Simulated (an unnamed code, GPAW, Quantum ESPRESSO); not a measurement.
# The (100) face of zinc-blende GaAs (slab Ga8As7): surface electronic structure, part 2 of 8

Wanted: the bands by layer, the work function or ionisation potential, and valence spectra of the (100) face of zinc-blende GaAs (slab Ga8As7).

unnamed code, Quantum ESPRESSO 7.5 and GPAW 26.7.0; DFT, PBE, plane-wave PAW, default files, scalar-relativistic (the session's first sound run).

So far, work function, upper face (eV): step 3 (relaxing the atoms) 4.71.

## (4) Bands by layer (continued)

A(k,E), total over k along the path and E. Zero: Fermi level.

Values in eV⁻¹, 12 rows by 16 columns, each cell a mean:
```
3.5 4.1 4.8 7.6 5.7 3.6 1.9 2.1 3.7 4.2 3.5 4.5 6.4 5.6 3.1 1.9
4.9 3.9 2.6 4.7 6.1 4.6 3.4 3.0 3.7 3.9 4.5 3.3 5.2 6.0 4.3 3.3
1.9 2.0 1.1 1.0 2.8 2.0 2.2 2.0 1.0 1.9 0.8 1.1 1.4 2.7 2.1 2.2
2.2 1.4 1.5 2.2 2.7 1.9 1.8 1.9 1.6 1.4 1.8 1.4 2.2 2.6 1.8 1.8
1.6 1.5 2.0 4.1 4.9 4.8 5.2 4.5 1.5 1.4 1.4 2.4 4.3 4.9 4.8 5.3
0.6 2.3 4.4 4.4 5.1 4.6 5.1 5.5 4.7 2.6 3.3 5.0 4.4 5.0 4.8 5.0
6.8 6.0 4.1 5.4 4.9 3.5 2.5 2.9 5.4 5.9 6.3 4.3 5.1 4.8 3.1 2.6
5.4 4.3 4.3 2.4 1.4 2.8 1.6 1.6 2.7 4.2 3.4 3.0 2.3 1.5 2.7 1.6
0.8 1.6 2.4 1.4 1.3 1.7 1.6 1.1 1.4 1.5 1.3 2.2 1.5 1.3 1.8 1.4
2.0 2.9 2.3 1.7 1.4 1.9 2.4 2.3 2.8 3.0 2.3 2.3 1.7 1.4 2.0 2.4
4.6 3.8 2.4 1.9 1.8 2.3 3.9 4.4 3.8 3.8 4.5 2.8 1.9 1.8 2.5 4.1
1.3 0.5 0.3 0.3 0.4 0.3 0.4 0.4 0.4 0.4 0.4 0.3 0.3 0.4 0.3 0.4
```
Columns: k along the path (Å⁻¹) from 0 to 4.44 (not evenly spaced); rows upwards: E (eV) from -7.7 to 3.60.

A(k,E), top over k along the path and E. Zero: Fermi level.

Values in eV⁻¹, 12 rows by 16 columns, each cell a mean:
```
0.44 0.50 0.64 1.30 0.99 0.89 0.83 0.33 0.87 0.49 0.31 0.54 1.18 0.98 0.61 0.17
0.46 0.35 0.47 0.55 0.87 0.66 0.34 0.36 0.67 0.33 0.23 0.24 0.66 0.74 0.49 0.37
0.30 0.63 0.32 0.12 0.25 0.35 0.28 0.25 0.18 0.53 0.23 0.55 0.19 0.24 0.18 0.27
0.91 0.50 0.47 0.48 0.44 0.51 0.81 0.24 0.15 0.66 1.20 0.61 0.49 0.42 0.26 0.12
0.62 0.53 0.39 0.64 0.87 0.85 1.09 1.02 0.66 0.43 0.22 0.42 0.73 0.87 0.89 1.10
0.10 0.28 0.55 0.67 0.68 0.43 0.27 0.52 0.57 0.33 0.50 0.65 0.59 0.70 0.62 0.48
0.77 0.65 0.53 0.46 0.33 0.31 0.26 0.36 0.60 0.63 0.59 0.36 0.42 0.33 0.33 0.35
0.31 0.31 0.34 0.25 0.18 0.33 0.15 0.13 0.18 0.29 0.17 0.26 0.26 0.18 0.27 0.14
0.15 0.34 0.44 0.23 0.21 0.32 0.59 0.14 0.12 0.46 0.67 0.52 0.25 0.21 0.26 0.10
0.81 0.65 0.38 0.32 0.28 0.34 0.30 0.55 0.70 0.52 0.25 0.35 0.31 0.28 0.36 0.56
0.26 0.24 0.22 0.24 0.24 0.20 0.24 0.49 0.37 0.24 0.27 0.19 0.22 0.25 0.33 0.51
0.04 0.03 0.02 0.03 0.04 0.02 0.02 0.04 0.03 0.03 0.02 0.02 0.03 0.04 0.03 0.04
```
Columns: k along the path (Å⁻¹) from 0 to 4.44 (not evenly spaced); rows upwards: E (eV) from -7.7 to 3.60.

A(k,E), middle over k along the path and E. Zero: Fermi level.

Ten even steps from '0' (0.04 eV⁻¹) to '9' (2.51 eV⁻¹), each cell a mean:
```
322345533410000222212424333000
223446544210112233323344441011
235422643433332455676445343333
763100265553212112210014655432
110000024212331000000001331123
000000000000000000000000000000
000000011100000000000001110000
000000233321000000000002332110
000013333333211000000143333332
000143233345786210002433333458
001532344336546543245433433454
136423345542212656655434555322
895334654311222333444245552112
953245311231222342564342113212
235542111122000034301221111210
000011100011000000000111001100
000111111111000000000111111110
001211111111111122001111111111
012211100112233222332211001123
355332111124555544565321112345
642100000000000001100000000000
000000000000000000000000000000
```
Columns: k along the path (Å⁻¹) from 0 to 4.44 (not evenly spaced); rows upwards: E (eV) from -7.7 to 3.60.

Peaks of A(k,E) at the labelled points: for each region the eleven nearest the zero at most, each over 6 % of that point's highest, and the highest may be left out; weight and spread sum the levels within three half widths or 0.3 eV, so near peaks share levels. Peaks of the spectral function, the first 40 of 153 rows:

```tsv
point	weight on	E (eV)	A (1/eV)	weight near the peak	rms spread of levels (eV)
(½,0)	total	-6.54	8.915	6	0.135
(½,0)	total	-5.22	4.534	2	0
(½,0)	total	-2.96	12.41	13	0.269
(½,0)	total	-0.26	4.541	2	0
(½,0)	total	0.56	4.596	2	0.012
(½,0)	total	1.86	7.703	4	0.091
(½,0)	total	2.56	5.976	4	0.175
(½,0)	total	3.22	3.359	4	0.323
(½,0)	total	3.6	4.811	3	0.182
(½,0)	top	-6.48	0.557	0.25	0.035
(½,0)	top	-5.22	2.076	0.969	0
(½,0)	top	-2.58	1.348	0.833	0.135
(½,0)	top	-0.26	1.878	0.851	0
(½,0)	top	0.56	1.994	0.909	0.012
(½,0)	top	1.86	0.485	0.211	0.085
(½,0)	top	2.56	0.727	0.475	0.169
(½,0)	top	3.22	0.509	0.488	0.297
(½,0)	top	3.6	0.541	0.391	0.192
(½,0)	middle	-6.8	3.341	1.673	0.071
(½,0)	middle	-3.26	3.576	2.842	0.215
(½,0)	middle	-2.84	2.58	2.452	0.221
(½,0)	middle	1.86	2.633	1.46	0.093
(½,0)	middle	2.56	0.828	0.433	0.158
(½,0)	middle	3.22	0.83	0.921	0.26
(½,0)	middle	3.6	1.31	0.831	0.181
Γ	total	-2.56	5.782	5	0.256
Γ	total	-2.2	6.352	7	0.295
Γ	total	-1.86	7.854	7	0.293
Γ	total	-1.44	5.847	5	0.211
Γ	total	-0.9	6.163	5	0.206
Γ	total	-0.46	6.455	5	0.221
Γ	total	-0.12	6.041	5	0.229
Γ	total	1.54	5.623	5	0.25
Γ	total	1.96	7.766	6	0.266
Γ	total	2.38	6.284	6	0.289
Γ	total	2.8	6.686	6	0.259
Γ	top	-2.88	0.377	0.158	0.075
Γ	top	-1.84	0.907	0.77	0.263
Γ	top	-1.44	0.904	0.687	0.212
Γ	top	-0.9	1.182	0.976	0.207
```

The DOS has structure finer than the step of the table below, so its rows give means over 1 eV, whole bins alone (the curve runs from -16.9 to 4.28 eV). Peaks (eV: height): total -14.7: 177; As 4p -6.4: 4.71, -2.1: 7.22, 2.6: 2.94; Ga 4p -10.4: 2.66, -2.5: 3.73, 0.0: 3.03, 0.6: 1.89; Ga 4s -6.4: 5.13, -5.2: 2.23, -0.1: 1.13, 2.5: 2.21; As 4s -14.8: 0.972, -10.4: 7.85, 2.6: 1.12.

The DOS by E, zero at the Fermi level; means over each step; values in states/eV/cell:

```tsv
E (eV)	total	As 4p	Ga 4p	Ga 4s	As 4s	Ga 3d
-16	0	0	0	0	0	0
-15	63.7	0.184	0.0643	0.0154	0.347	63.1
-14	16.3	0.0222	0.00525	0.00128	0.0222	16.3
-13	0.122	0.00200	0.00884	0.0413	0.0681	8.5e-4
-12	2.26	0.0723	0.362	0.547	1.22	0.0415
-11	7.15	0.182	1.47	0.942	4.32	0.215
-10	4.47	0.0432	1.01	0.236	3.02	0.147
-9	2.8e-4	0	6.4e-5	0	2.1e-4	0
-8	0	0	0	0	0	0
-7	1.77	0.758	0.0785	0.879	0.0426	0.00342
-6	7.71	3.17	0.561	3.51	0.404	0.0205
-5	3.92	1.45	0.306	1.79	0.337	0.0163
-4	3.42	1.66	0.821	0.660	0.243	0.0159
-3	8.60	5.00	2.82	0.499	0.201	0.0332
-2	10.3	6.52	3.16	0.347	0.133	0.0470
-1	6.01	4.09	1.58	0.204	0.0579	0.0354
0	4.58	2.02	1.77	0.664	0.0587	0.0147
1	1.88	0.196	1.27	0.273	0.0896	0.00192
2	6.97	1.63	2.60	1.47	0.761	0.0118
3	9.40	2.07	4.19	1.38	0.897	0.0109
```

Sums over each group's atoms; a table of it gives point samples, which can step over narrow peaks. The DOS of the group by E, zero at the Fermi level; 7 of 15 lines; values in states/eV:

```tsv
E (eV)	other layers: As 4p	other layers: Ga 4p	other layers: Ga 4s	other layers: As 4s	layer 2: As 4p	middle: As 4p	layer 3: Ga 4p
-16	0	0	0	0	0	0	0
-15	0.121	0.0875	0.0209	0.393	0.00779	0.0481	0.00890
-14	8.0e-4	1.6e-4	3.7e-5	5.9e-4	7.9e-4	0	6.4e-5
-13	6.6e-5	3.1e-4	0.00249	0.00249	4.8e-6	1.0e-5	3.7e-5
-12	0.0506	0.308	0.488	0.908	0.00461	0.0165	0.0277
-11	0.149	1.22	0.816	3.13	0.0175	0.0335	0.178
-10	0.0135	0.418	0.0580	1.32	0.00622	5.0e-4	0.160
-9	0	0	0	0	0	0	0
-8	0	0	0	0	0	0	0
-7	0.0613	0.00208	0.123	0.00198	0.00200	0.0408	1.9e-4
-6	2.30	0.457	2.28	0.329	0.517	0.268	0.0908
-5	0.875	0.176	1.05	0.222	0.356	0.111	0.0514
-4	0.663	0.331	0.380	0.159	0.104	0.202	0.0354
-3	3.70	2.24	0.408	0.161	0.488	0.716	0.438
-2	4.89	2.52	0.281	0.115	0.846	0.958	0.486
-1	2.86	1.14	0.0822	0.0332	0.681	0.577	0.183
0	1.67	1.30	0.463	0.0501	0.859	0.100	0.233
1	0.133	0.590	0.122	0.0437	0.00557	0.00360	0.0287
2	1.16	2.08	1.31	0.538	0.139	0.322	0.195
3	1.39	2.72	0.983	0.670	0.235	0.254	0.480
4	1.38	3.62	0.494	0.259	0.343	0.264	0.538
```

Simulated valence spectra by photon energy, shown to 13 eV, since a deeper line would dwarf them at some energies; the 100 % can be that line's tail at the edge; this run's widths, added to any smearing of the DOS itself: Gaussian 0.2 eV, Lorentzian 0.1 eV. The intensity by binding energy, zero at the Fermi level; values in % of the maximum within 13 eV:

```tsv
binding energy (eV)	21.2 eV	150 eV	400 eV	1486.7 eV	9251.7 eV
-1	0.864	1.04	0.982	0.676	0.281
0	30.8	16.8	20.8	20.7	10.2
1	60.3	21.8	32.8	34.5	13.1
2	96.4	34.0	53.3	58.2	23.6
3	73.0	27.7	43.2	48.1	21.8
4	16.8	12.1	15.5	17.2	11.5
5	21.1	22.8	25.6	28.3	22.0
6	43.2	33.9	44.2	52.6	40.2
7	3.67	5.14	5.50	5.21	3.80
8	0.496	4.22	3.15	1.36	0.694
9	0.319	6.01	4.41	1.85	1.05
10	3.62	41.1	37.1	33.5	32.4
11	7.30	65.3	67.6	67.6	67.4
12	-	37.7	32.6	24.4	22.2
```

Maxima picked by a test of local sharpness, so broad peaks and shoulders can be missing; peaks within 0.45 eV of a curve's cut are left out. Valence peaks, by row:

```tsv
photon energy (eV)	binding energy (eV)	height (% of the maximum within 13 eV)	main shell	its share (%)
21.2	10.45	10.89	Ga 4p	77.45
21.2	6.3	54.66	As 4p	94.9
21.2	5.25	25.21	As 4p	93.72
21.2	4.7	22.89	As 4p	92.37
21.2	2.15	100	As 4p	87.53
21.2	0.35	52.63	As 4p	82.49
150	14.65	13752	Ga 3d	99.97
150	10.45	100	Ga 3d	46.54
150	6.25	39.09	Ga 4s	48.36
150	5.2	25.78	Ga 4s	50.64
150	4.7	24.6	Ga 4s	49.29
150	2.15	35.47	As 4p	59.01
150	0.25	28.03	As 4p	40.74
400	14.7	10089	Ga 3d	99.94
400	10.45	100	As 4s	55.54
400	6.3	54.29	Ga 4s	43.25
400	5.25	29.61	Ga 4s	43.39
400	4.7	27.5	Ga 4s	42.3
400	2.15	55.63	As 4p	69.06
400	0.25	34.93	As 4p	52.53
1487	14.75	2436	Ga 3d	99.59
1487	10.45	100	As 4s	79.09
1487	6.3	67.8	Ga 4s	49.36
1487	5.25	33.12	Ga 4s	47.83
1487	4.7	30.18	Ga 4s	46.48
1487	2.5	58.92	As 4p	73.38
1487	2.15	60.88	As 4p	74.08
1487	0.25	35.13	As 4p	56.68
9252	14.75	115.6	Ga 3d	91.96
9252	10.45	100	As 4s	91.12
9252	6.35	52.36	Ga 4s	70.39
9252	5.25	25.66	Ga 4s	64.17
9252	4.7	23.3	Ga 4s	62.02
9252	2.55	24.22	As 4p	63.03
9252	2.15	25.01	As 4p	64.14
9252	0.25	17.4	Ga 4s	44.35
```

The planar mean, electrostatic potential oscillates, so the rows of the table below give means over windows of 2.91 Å about each position, cut where the curve ends. Its maxima inside the range that stand out by 2 % of the span (Å: eV): 7.7: 0.150, 10.6: -0.194, 13.6: -0.317, 14.6: -2.49, 16.5: -0.485, 18.2: -2.49, 19.2: -0.317, 22.2: -0.194, 25.1: 0.150. Its minima: 6.3: -2.28, 9.2: -2.25, 12.1: -2.43, 14.3: -2.64, 15.6: -2.69, 17.2: -2.69, 18.5: -2.64, 20.7: -2.43, 23.6: -2.25, 26.5: -2.28.

From the Fermi level. Table of planar mean, electrostatic potential by z; means over each step:

```tsv
z (Å)	planar mean, electrostatic potential (eV)
1.46	4.71
4.37	3.40
7.28	-1.33
10.19	-1.67
13.10	-1.85
16.01	-2.03
18.91	-1.90
21.83	-1.72
24.73	-1.36
27.65	1.60
30.55	4.71
```

Shapes are the site's partial DOS without matrix elements, which overweights lines from ligand s bands. The intensity by emission energy less the core level's binding energy, zero at the Fermi level; read off at these points; 7 of 10 lines; values in % of the unpolarised maximum:

```tsv
emission energy less the core level's binding energy (eV)	Ga K-beta valence	Ga K-beta valence, E along x	Ga K-beta valence, E along y	Ga K-beta valence, E along z	Ga L3-N1	As K-beta valence	As K-beta valence, E along x
-16.50	2.43	2.38	2.38	2.52	0.708	1.85	1.84
-16.00	2.96	2.90	2.90	3.07	0.861	2.23	2.22
-15.50	3.70	3.63	3.63	3.83	1.13	2.75	2.73
-15.00	4.55	4.47	4.47	4.70	1.52	3.26	3.24
-14.50	5.33	5.24	5.24	5.52	1.81	3.49	3.47
-14.00	6.28	6.16	6.16	6.52	2.20	3.45	3.42
-13.50	7.97	7.80	7.80	8.29	3.29	3.43	3.41
-13.00	11.0	10.8	10.8	11.5	6.23	3.64	3.62
-12.50	16.1	15.8	15.8	16.8	12.2	4.11	4.10
-12.00	23.5	23.0	23.0	24.6	19.8	4.78	4.77
-11.50	32.3	31.5	31.5	33.8	26.1	5.51	5.50
-11.00	39.5	38.5	38.5	41.4	28.4	6.15	6.14
-10.72	41.1	40.2	40.2	43.0	26.7	6.44	6.42
-10.62	41.1	40.2	40.2	42.9	25.5	6.53	6.52
-10.50	40.5	39.7	39.7	42.2	23.6	6.64	6.62
-10.00	33.8	33.4	33.4	34.6	14.3	7.14	7.11
-9.50	24.2	24.1	24.1	24.4	8.16	7.99	7.93
-9.00	17.2	17.2	17.2	17.3	6.45	9.48	9.37
-8.50	13.7	13.7	13.7	13.9	7.27	12.0	11.8
-8.00	12.8	12.7	12.7	13.0	10.7	16.0	15.7
-7.50	13.9	13.8	13.8	14.1	20.9	22.4	21.9
-7.00	16.9	16.8	16.8	17.1	48.6	31.3	30.6
-6.50	21.1	21.0	21.0	21.3	87.9	40.6	39.7
-6.00	24.9	24.9	24.9	24.9	98.9	46.5	45.6
-5.50	28.2	28.4	28.4	27.8	83.1	48.7	47.9
-5.00	32.9	33.3	33.3	32.2	66.5	50.4	49.6
-4.50	41.7	42.1	42.1	40.9	50.5	54.8	54.1
-4.00	56.1	56.2	56.2	55.8	35.3	63.8	63.2
-3.50	74.2	74.0	74.0	74.5	26.6	76.5	76.1
-3.00	90.4	90.1	90.1	90.7	22.7	89.4	89.1
-2.50	99.2	99.1	99.1	99.1	19.6	98.1	98.2
-2.33	100.0	99.9	99.9	99.8	18.5	99.5	99.9
-2.00	98.1	97.9	97.9	98.3	16.3	99.5	101
-1.50	88.7	87.2	87.2	91.3	13.5	93.0	95.4
-1.00	75.6	70.9	70.9	83.9	13.6	80.3	83.6
-0.50	61.9	53.7	53.7	76.9	16.5	64.5	67.7
0.00	47.3	38.1	38.1	63.7	14.3	48.3	50.6
0.50	32.7	25.9	25.9	44.9	7.45	34.1	35.6
1.00	21.8	17.6	17.6	29.2	3.55	23.8	24.7
```

Window up to 4.3 eV. Shell moments, by row:

```tsv
element	shell	occupied states an atom	centre of occupied part (eV)	rms width of occupied part (eV)	centre up to the window's top (eV)	rms width up to the window's top (eV)
Ga	4s	1.271	-6.041	2.926	-3.668	4.595
Ga	4p	1.676	-4.256	3.762	-0.7713	4.503
Ga	3d	9.989	-14.63	0.6657	-14.62	0.7609
As	4s	1.493	-10.07	2.554	-7.887	5.352
As	4p	3.528	-3.112	2.298	-1.964	3.142
```

The spectra weight each projected shell by its atomic cross section (Dirac–Hartree–Slater) and angular factor, for unpolarised light with the analyser at 54.7° from the beam. Broadening, on top of any smearing of the DOS itself: a Gaussian of 0.2 eV and a Lorentzian of 0.1 eV plus 0 times the binding energy (full widths), Fermi edge at 20 K. Each atom is damped by exp[−depth/(λ cos θ)], θ = 30° from the normal, λ from the universal curve. Curves are cut 10 eV under the photon energy, above any shell that the free atom's threshold puts out of reach, or at the lower edge of the window: 11.2 eV at 21.2 eV, 16.9 eV at 150 eV, 16.9 eV at 400 eV, 16.9 eV at 1486.7 eV and 16.9 eV at 9251.7 eV. Dipole terms alone, which is rough above 3 keV; no background, satellites or final-state effects.

How the area divides among the shells (%):

```tsv
shell	21.2 eV	150 eV	400 eV	1486.7 eV	9251.7 eV
Ga 4s	0.3	0.5	0.8	4.0	23.0
Ga 4p	13.0	0.2	0.5	1.9	3.2
Ga 3d	0.0	97.8	95.5	79.3	18.4
As 4s	0.1	0.7	1.2	6.3	39.2
As 4p	86.6	0.8	2.0	8.5	16.3
```

Cross sections used, in Mb an electron:

```tsv
shell	21.2 eV	150 eV	400 eV	1486.7 eV	9251.7 eV
Ga 4s	0.0091	0.022	0.0054	5.8e-4	1.2e-5
Ga 4p	0.35	0.0076	0.0027	2.1e-4	1.3e-6
Ga 3d	-	0.57	0.083	0.0015	1.2e-6
As 4s	0.0061	0.034	0.0084	9.1e-4	2.0e-5
As 4p	1.3	0.017	0.0060	5.2e-4	3.5e-6
```

Regions along c: top from 24.3 to 30.7 Å, middle from 14.1 to 18.7 Å.

States with weight above 0.08 nearest the zero at (½,0) of the zone, within the window kept, -6.8 to 3.6 eV (levels that the program groups as degenerate share a row):

```tsv
E (eV)	weight, total	weight, top	weight, middle
-2.60	1.00	0.29	0.03
-2.55	1.00	0.25	0.09
-0.27	2.00	0.85	0.01
0.55	1.00	0.45	0.01
0.58	1.00	0.46	0.00
1.66	1.00	0.04	0.39
1.86	1.00	0.05	0.35
1.87	2.00	0.12	0.73
2.33	1.00	0.12	0.09
2.56	2.00	0.25	0.26
```

States with weight above 0.08 nearest the zero at Γ of the zone, within the window kept, -6.8 to 3.6 eV (levels that the program groups as degenerate share a row):

```tsv
E (eV)	weight, total	weight, top	weight, middle
-1.82	1.00	0.15	0.25
-1.43	2.00	0.33	0.33
-0.91	2.00	0.41	0.39
-0.68	1.00	0.19	0.16
-0.45	2.00	0.38	0.26
-0.11	2.00	0.24	0.41
0.15	1.00	0.18	0.20
1.30	1.00	0.18	0.21
1.50	1.00	0.01	0.51
1.60	1.00	0.02	0.48
```

States with weight above 0.08 nearest the zero at (0,½) of the zone, within the window kept, -6.8 to 3.6 eV (levels that the program groups as degenerate share a row):

```tsv
E (eV)	weight, total	weight, top	weight, middle
-1.23	1.00	0.00	0.41
-1.08	1.00	0.00	0.13
-1.05	1.00	0.00	0.01
-1.01	1.00	0.02	0.01
-0.87	1.00	0.00	0.00
-0.61	1.00	0.01	0.05
-0.40	1.00	0.92	0.00
-0.19	1.00	0.57	0.06
0.28	1.00	0.63	0.06
1.24	1.00	0.04	0.28
```

States with weight above 0.08 nearest the zero at (½,½) of the zone, within the window kept, -6.8 to 3.6 eV (levels that the program groups as degenerate share a row):

```tsv
E (eV)	weight, total	weight, top	weight, middle
-1.23	1.00	0.00	0.41
-1.08	1.00	0.00	0.13
-1.05	1.00	0.00	0.01
-1.01	1.00	0.00	0.01
-0.87	1.00	0.69	0.00
-0.61	1.00	0.67	0.05
-0.40	1.00	0.00	0.00
-0.19	1.00	0.00	0.06
0.28	1.00	0.01	0.06
1.24	1.00	0.19	0.28
```

The largest force component on a free atom is 0.015 eV/Å, so the atoms are at rest for these settings too. At the Fermi level the DOS is 7.07 states/eV a cell, and on the broadened curves As 4p holds 43 % of the total there.

Run time: 4.1 min on 4 threads of Arm Neoverse V2, shared host (unnamed code, SCF, states at listed k-points and DOS, PBE, Ga8As7, 15 atoms, k-mesh 14×14×1, cutoff 420 eV).

(Continued in part 3 of 8.)

[Logs are printed without paths, hosts, clocks, repeated set-up lines and the standing remarks that a program may print on its own settings, such as how far it seeks lower states.]

[Hosts, paths, dates, database ids (printed as entryN), source tags and the programs' standing remarks are cut or masked in the printed files.]

[Maps of the electrostatic potential energy from the unnamed code leave out the sawtooth potential of an applied field or a dipole correction, so their vacuum need not be flat; work functions include it.]
